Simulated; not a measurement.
# One crystal, many levels of theory: MgF2 (Sellaite), part 2 of 2

Wanted: a ladder of band gaps for MgF2 (Sellaite), from density functionals to G0W0.

Density functionals, hybrids and G0W0, plane waves, PAW. Known limits of the many-body steps: finite bands, screening cutoff and k mesh; no spin-orbit coupling in G0W0.

So far. Step 6 (PBE0 on the 4×4×6 mesh): Over mesh and listed points the gap is 10.213 eV, direct, at k = Γ. PBE0 against HSE06: 10.213 − 9.446 = +0.767 eV, with the same mesh, files and cutoff, and both edges at the same k points. Step 7 (DDH-PBE0 on the 4×4×6 mesh): Over mesh and listed points the gap is 13.308 eV, direct, at k = Γ. DDH-PBE0 against PBE0: 13.308 − 10.213 = +3.095 eV, with the same mesh, files and cutoff, and both edges at the same k points.

In doubt: masses and optical values from hybrid runs of this build are listed as unsure (step 9), which bears on the screening that GW takes from such a start.

## 8. G0W0@PBE, 4×4×6 mesh, 419 empty bands, screening to 200 eV

G0W0 replaces the xc potential by a self-energy built once from the orbitals of the start. Levels are corrected in the window of bands that the input names, at points of the mesh.

This step: G0W0 on PBE, plane waves, PAW.

input.yaml

```yaml
crystal:
  lattice:
    - [4.625, 0.0, 0.0]
    - [0.0, 4.625, 0.0]
    - [0.0, 0.0, 3.052]
  atoms:
    - { symbol: Mg, position: [0.0, 0.0, 0.0] }
    - { symbol: Mg, position: [0.5, 0.5, 0.5] }
    - { symbol: F, position: [0.303, 0.303, 0.0] }
    - { symbol: F, position: [0.197, 0.803, 0.5] }
    - { symbol: F, position: [0.697, 0.697, 0.0] }
    - { symbol: F, position: [0.803, 0.197, 0.5] }
kpoints:
  mp_grid: { grid: [4, 4, 6] }
hamiltonian:
  xc: pbe
scf:
  occupations: { method: fixed }
gw:
  n_empty_bands: 419
  ecut_chi: 200.0
  qp_bands: [v2, c2]
  qp_kpoints: band_edges
  screening: { model: contour_deformation }
```

Run with:

```console
$ dft run input.yaml --threads 3 --pin off --max-ram 92160MiB --backend cuda --events-out ev --progress --plain --runs-dir out --devices 1 --max-vram 13GiB
```

Numbers of over 12 decimals in the logs are rounded to 6 here.

The log of the run:

```text
GPUs: using 1 of 1 available (devices: 1).
[...]
GPU FFT provider: cuFFT
GPU libraries: cuBLAS 13.8.2, cuFFT 12.4.0, cuSOLVER 12.3.4
Crystal: 6 atoms, lattice volume = 65.284 Å³
Basis set: ecut = 420 eV, 1259 PW (Γ)
Bands: 30, of which v1, the nominal top of the filled ones, is band 24 counted from 1 (23 counted from 0)
Symmetry: 16 space group operations
[...]
k-points: 24 of 96
[...]
1    26     15.3341    -6.1629    -3.5337   -11.4038  0.8845    17.0563    17.0413  root
[...]
23    23      1.9617   -31.9679     5.1531   -23.9432  0.8156    -0.9791    -0.9099  root
    23    24      1.9617   -31.9679     5.1531   -23.9432  0.8156    -0.9791    -0.9099  root
    23    25     15.7851    -7.2288    -3.8144   -13.0602  0.8854    17.8230    17.8021  root
    23    26     15.7851    -7.2288    -3.8144   -13.0602  0.8854    17.8230    17.8021  root
[key lines of the parts left out:]
SCF converged after 6 iterations
Free energy (F): -7091.070335 eV
Fermi energy:    2.439549 eV
```

Run time: 42 s. Hardware: 1 × NVIDIA H100 80GB HBM3 (shared by 6 runs) with 3 threads of AMD EPYC 7R13 (Zen 3), shared host; peak memory 2.1 GiB; 24 s of CPU time.

This step gave:

```yaml
bands_summed: 443
rpa_eps_infinity_on_this_mesh_eigenvalues: 1.928, 1.928, 1.959
plane_waves_in_the_screening_matrix: 431
g0w0_gap_over_the_corrected_points: 11.44 eV
k_of_the_valence_top: 0, 0, 0
k_of_the_conduction_bottom: 0, 0, 0
starting_gap_on_the_mesh: 7.135 eV
z_at_the_valence_top: 0.8148
z_at_the_conduction_bottom: 0.8934
least_direct_g0w0_gap_over_the_corrected_points: 11.44 eV
```

Over 13 of 24 irreducible mesh points the G0W0 gap is 11.437 eV, direct, at k = Γ. The PBE gap of this run on the mesh is 7.135 eV. The two states that bound the G0W0 gap lie that far apart at the start, so the correction of the gap is 11.437 − 7.135 = +4.302 eV.

## 9. G0W0@HSE06, 4×4×6 mesh, 194 empty bands, screening to 120 eV

This step: G0W0 on HSE06, plane waves, PAW.

Edit input.yaml of step 8 so:

```diff
@@ -15,3 +15,3 @@
 hamiltonian:
-  xc: pbe
+  xc: hse06
 scf:
@@ -19,4 +19,4 @@
 gw:
-  n_empty_bands: 419
-  ecut_chi: 200.0
+  n_empty_bands: 194
+  ecut_chi: 120
   qp_bands: [v2, c2]
```

The log of the run:

```text
GPUs: using 1 of 1 available (devices: 1).
[...]
GPU FFT provider: cuFFT
GPU libraries: cuBLAS 13.8.2, cuFFT 12.4.0, cuSOLVER 12.3.4
Crystal: 6 atoms, lattice volume = 65.284 Å³
Basis set: ecut = 420 eV, 1259 PW (Γ)
Bands: 30, of which v1, the nominal top of the filled ones, is band 24 counted from 1 (23 counted from 0)
Symmetry: 16 space group operations
[...]
k-points: 24 of 96
[...]
1    25     10.9088    -7.7202    -2.8528   -11.9599  0.9096    12.3011    12.2958  root
     1    26     15.9897    -5.8142    -3.1610   -10.4345  0.9060    17.4563    17.4491  root
[...]
23    23      0.1811   -31.9993     4.6077   -25.8349  0.8483    -1.3884    -1.3756  root
    23    24      0.1811   -31.9993     4.6077   -25.8349  0.8483    -1.3884    -1.3756  root
    23    25     16.3582    -4.2137    -3.0579    -8.4931  0.9120    17.5846    17.5797  root
    23    26     16.3582    -4.2137    -3.0579    -8.4931  0.9120    17.5846    17.5797  root
[key lines of the parts left out:]
Free energy (F): -7091.296149 eV
Fermi energy:    0.655838 eV
```

Elapsed: 49 s, on 1 × NVIDIA H100 80GB HBM3 (shared by 6 runs) with 3 threads; peak memory 1.7 GiB; 61 s of CPU time.

Numbers from this step:

```yaml
bands_summed: 218
rpa_eps_infinity_on_this_mesh_eigenvalues: 1.764, 1.764, 1.791
plane_waves_in_the_screening_matrix: 189
g0w0_gap_over_the_corrected_points: 12.24 eV
k_of_the_valence_top: 0, 0, 0
k_of_the_conduction_bottom: 0, 0, 0
starting_gap_on_the_mesh: 9.446 eV
z_at_the_valence_top: 0.8476
z_at_the_conduction_bottom: 0.9129
least_direct_g0w0_gap_over_the_corrected_points: 12.24 eV
```

Over 12 of 24 irreducible mesh points the G0W0 gap is 12.239 eV, direct, at k = Γ. The HSE06 gap of this run on the mesh is 9.446 eV. The two states that bound the G0W0 gap lie that far apart at the start, so the correction of the gap is 12.239 − 9.446 = +2.793 eV. G0W0@HSE06 against G0W0@PBE with 218 bands (a further run, in the table below): 12.239 − 11.237 = +1.002 eV, with the same mesh, files and cutoffs, and both edges at the same k points.

## 10. G0W0@LDA, 4×4×6 mesh, 194 empty bands, screening to 120 eV

This step: G0W0 on LDA, plane waves, PAW.

Edit input.yaml of step 9 so:

```diff
@@ -15,3 +15,3 @@
 hamiltonian:
-  xc: hse06
+  xc: lda
 scf:
```

The log of the run:

```text
GPUs: using 1 of 1 available (devices: 1).
[...]
GPU FFT provider: cuFFT
GPU libraries: cuBLAS 13.8.2, cuFFT 12.4.0, cuSOLVER 12.3.4
Crystal: 6 atoms, lattice volume = 65.284 Å³
Basis set: ecut = 420 eV, 1259 PW (Γ)
Bands: 30, of which v1, the nominal top of the filled ones, is band 24 counted from 1 (23 counted from 0)
Symmetry: 16 space group operations
[...]
k-points: 24 of 96
[...]
1    26     14.4934    -6.3202    -3.6643   -12.3126  0.8803    16.8536    16.8216  root
[...]
23    23      1.5384   -31.8671     5.3919   -24.0063  0.8135    -0.9833    -0.9305  root
    23    24      1.5384   -31.8671     5.3919   -24.0063  0.8135    -0.9833    -0.9305  root
    23    25     14.9473    -4.6061    -3.5469   -10.2210  0.8876    17.0394    17.0152  root
    23    26     14.9473    -4.6061    -3.5469   -10.2210  0.8876    17.0394    17.0152  root
[key lines of the parts left out:]
SCF converged after 6 iterations
Free energy (F): -6988.645021 eV
Fermi energy:    2.029457 eV
```

The job ended after 35 s (1 × NVIDIA H100 80GB HBM3 (shared by 6 runs) with 3 threads; peak memory 1.3 GiB; 50 s of CPU time).

This step gave:

* bands summed: 218
* RPA ε∞ on this mesh (eigenvalues): 1.987, 1.987, 2.023
* plane waves in the screening matrix: 189
* G0W0 gap over the corrected points: 11.20 eV
* k of the valence top: 0, 0, 0
* k of the conduction bottom: 0, 0, 0
* starting gap on the mesh: 6.788 eV
* Z at the valence top: 0.8129
* Z at the conduction bottom: 0.8903
* least direct G0W0 gap over the corrected points: 11.20 eV

Over 12 of 24 irreducible mesh points the G0W0 gap is 11.196 eV, direct, at k = Γ. The LDA gap of this run on the mesh is 6.788 eV. The two states that bound the G0W0 gap lie that far apart at the start, so the correction of the gap is 11.196 − 6.788 = +4.408 eV. G0W0@LDA against G0W0@HSE06 with 218 bands: 11.196 − 12.239 = −1.043 eV, with the same mesh, files and cutoffs, and both edges at the same k points.

## 11. The ladder

Each gap is the least one over the points named; times are wall times on shared hosts, not benchmarks. A G0W0 time includes the run's own self-consistent start. Runs with listed points see these and the mesh alone, so an edge that moves elsewhere is missed. Rows marked * are further runs, not shown as steps, whose inputs differ from the G0W0 step on the same start in the columns given; solver thresholds can differ too.

```
     level   mesh       files, cutoff  bands summed, screening                            points  gap (eV)  valence top  conduction bottom  least direct gap (eV)   time
       LDA  6×6×8  soft_2 PAW, 420 eV                        -            mesh and listed points     6.788            Γ                  Γ                  6.788   11 s
       PBE  6×6×8  soft_2 PAW, 420 eV                        -                     mesh and path     7.134            Γ                  Γ                  7.134   16 s
    r2SCAN  6×6×8  soft_2 PAW, 500 eV                        -            mesh and listed points     8.046            Γ                  Γ                  8.046   14 s
     HSE06  4×4×6  soft_2 PAW, 420 eV                        -            mesh and listed points     9.446            Γ                  Γ                  9.446   31 s
      PBE0  4×4×6  soft_2 PAW, 420 eV                        -            mesh and listed points    10.213            Γ                  Γ                 10.213   45 s
  DDH-PBE0  4×4×6  soft_2 PAW, 420 eV                        -            mesh and listed points    13.308            Γ                  Γ                 13.308   58 s
 G0W0@PBE*  4×4×6  soft_2 PAW, 420 eV                92, 60 eV  13 of 24 irreducible mesh points    11.417            Γ                  Γ                 11.417  8.5 s
 G0W0@PBE*  4×4×6  soft_2 PAW, 420 eV              218, 120 eV  13 of 24 irreducible mesh points    11.237            Γ                  Γ                 11.237   16 s
  G0W0@PBE  4×4×6  soft_2 PAW, 420 eV              443, 200 eV  13 of 24 irreducible mesh points    11.437            Γ                  Γ                 11.437   42 s
 G0W0@PBE*  2×2×4  soft_2 PAW, 420 eV              218, 120 eV    7 of 9 irreducible mesh points    11.261            Γ                  Γ                 11.261   12 s
G0W0@HSE06  4×4×6  soft_2 PAW, 420 eV              218, 120 eV  12 of 24 irreducible mesh points    12.239            Γ                  Γ                 12.239   49 s
  G0W0@LDA  4×4×6  soft_2 PAW, 420 eV              218, 120 eV  12 of 24 irreducible mesh points    11.196            Γ                  Γ                 11.196   35 s
```

## 12. Outcome

| Quantity | Value |
| --- | --- |
| LDA, over mesh and listed points | 6.788 eV |
| PBE, over mesh and path | 7.134 eV |
| r2SCAN, over mesh and listed points | 8.046 eV |
| HSE06, over mesh and listed points | 9.446 eV |
| PBE0, over mesh and listed points | 10.213 eV |
| DDH-PBE0, over mesh and listed points | 13.308 eV |
| G0W0@PBE (443 bands, 4×4×6), over 13 of 24 irreducible mesh points | 11.437 eV |
| G0W0@HSE06, over 12 of 24 irreducible mesh points | 12.239 eV |
| G0W0@LDA, over 12 of 24 irreducible mesh points | 11.196 eV |
| known limits | finite bands, screening cutoff and k mesh; no spin-orbit coupling in G0W0 |

In words: The rows run from 6.788 eV (LDA) to 13.308 eV (DDH-PBE0). They differ in mesh, plane-wave cutoff, bands and screening cutoff of G0W0 and the points over which the gap was sought as well as in level, so only pairs that share these are like for like. PBE against LDA: 7.134 − 6.788 = +0.346 eV, with the same mesh, files and cutoff, and both edges at the same k points. PBE0 against HSE06: 10.213 − 9.446 = +0.767 eV, with the same mesh, files and cutoff, and both edges at the same k points. DDH-PBE0 against PBE0: 13.308 − 10.213 = +3.095 eV, with the same mesh, files and cutoff, and both edges at the same k points. G0W0@HSE06 against G0W0@PBE with 218 bands: 12.239 − 11.237 = +1.002 eV, with the same mesh, files and cutoffs, and both edges at the same k points. G0W0@LDA against G0W0@HSE06 with 218 bands: 11.196 − 12.239 = −1.043 eV, with the same mesh, files and cutoffs, and both edges at the same k points. The dielectric-dependent hybrid took 0.496 of exact exchange, against 0.25 in PBE0. G0W0@PBE (443 bands, 4×4×6) moves the gap of its own start on the mesh by 11.437 − 7.135 = +4.302 eV, between the same two levels. Both edges that PBE shows over mesh and path lie at k points where levels were corrected. Levels at other points were not corrected, so a lower G0W0 gap elsewhere in the zone is not ruled out. G0W0@HSE06 moves the gap of its own start on the mesh by 12.239 − 9.446 = +2.793 eV, between the same two levels. Both edges that HSE06 shows over mesh and listed points lie at k points where levels were corrected. Levels at other points were not corrected, so a lower G0W0 gap elsewhere in the zone is not ruled out. G0W0@LDA moves the gap of its own start on the mesh by 11.196 − 6.788 = +4.408 eV, between the same two levels. Both edges that LDA shows over mesh and listed points lie at k points where levels were corrected. Levels at other points were not corrected, so a lower G0W0 gap elsewhere in the zone is not ruled out. For G0W0@PBE: from 92 bands and 60 eV to 443 bands and 200 eV the gap moves by 11.437 − 11.417 = +0.020 eV (rung by rung 11.417, 11.237, 11.437 eV); bands and screening cutoff rise together, so their parts are not told apart. The gap turns back along the series (11.417, 11.237, 11.437 eV), so no line is drawn and the limit is not known. The other G0W0 rows are shown at one basis each (218 bands), so their distance from the limit is not known here. With the 2×2×4 mesh in place of the 4×4×6 mesh and all else as in the G0W0@PBE row with 218 bands, the gap differs by 11.261 − 11.237 = +0.024 eV, and that of the start by 7.134 − 7.135 = −0.001 eV. The G0W0 runs are scalar-relativistic. G0W0@PBE runs of this series with other atomic data on the same mesh, not shown as steps, give 11.230 eV (hard PAW, 1050 eV, 218 bands, screening to 120 eV; the table's row with the same empty bands and screening cutoff has 11.237 eV); where bands and cutoffs differ too, the part of the files is not isolated.

[Paths, hosts, dates, memory and timing lines, banners, echoed tables and standing remarks are left out of the program output.]

[Logs are printed without paths, hosts, clocks, repeated set-up lines and the standing remarks that a program may print on its own settings, such as how far it seeks lower states.]

[Runs of the session that timed out or met a known fault of the program may be left out.]

[Cells called generated may have been cut or substituted from an entry of the Crystallography Open Database or the Materials Project.]

[Hosts, paths, dates, database ids (printed as entryN), source tags and the programs' standing remarks are cut or masked in the printed files.]

[Where an RPA ε∞ is given, it is that of the G0W0 mesh and is not shown converged in it. Names of k-points follow the symmetry that the program found, which can be lower than the space group named. Band edges on a path are those of the sampled points; other points can move an edge, and change direct to indirect where valleys lie close.]

[Hybrid gaps are those of their k-mesh and are not shown converged in it.]
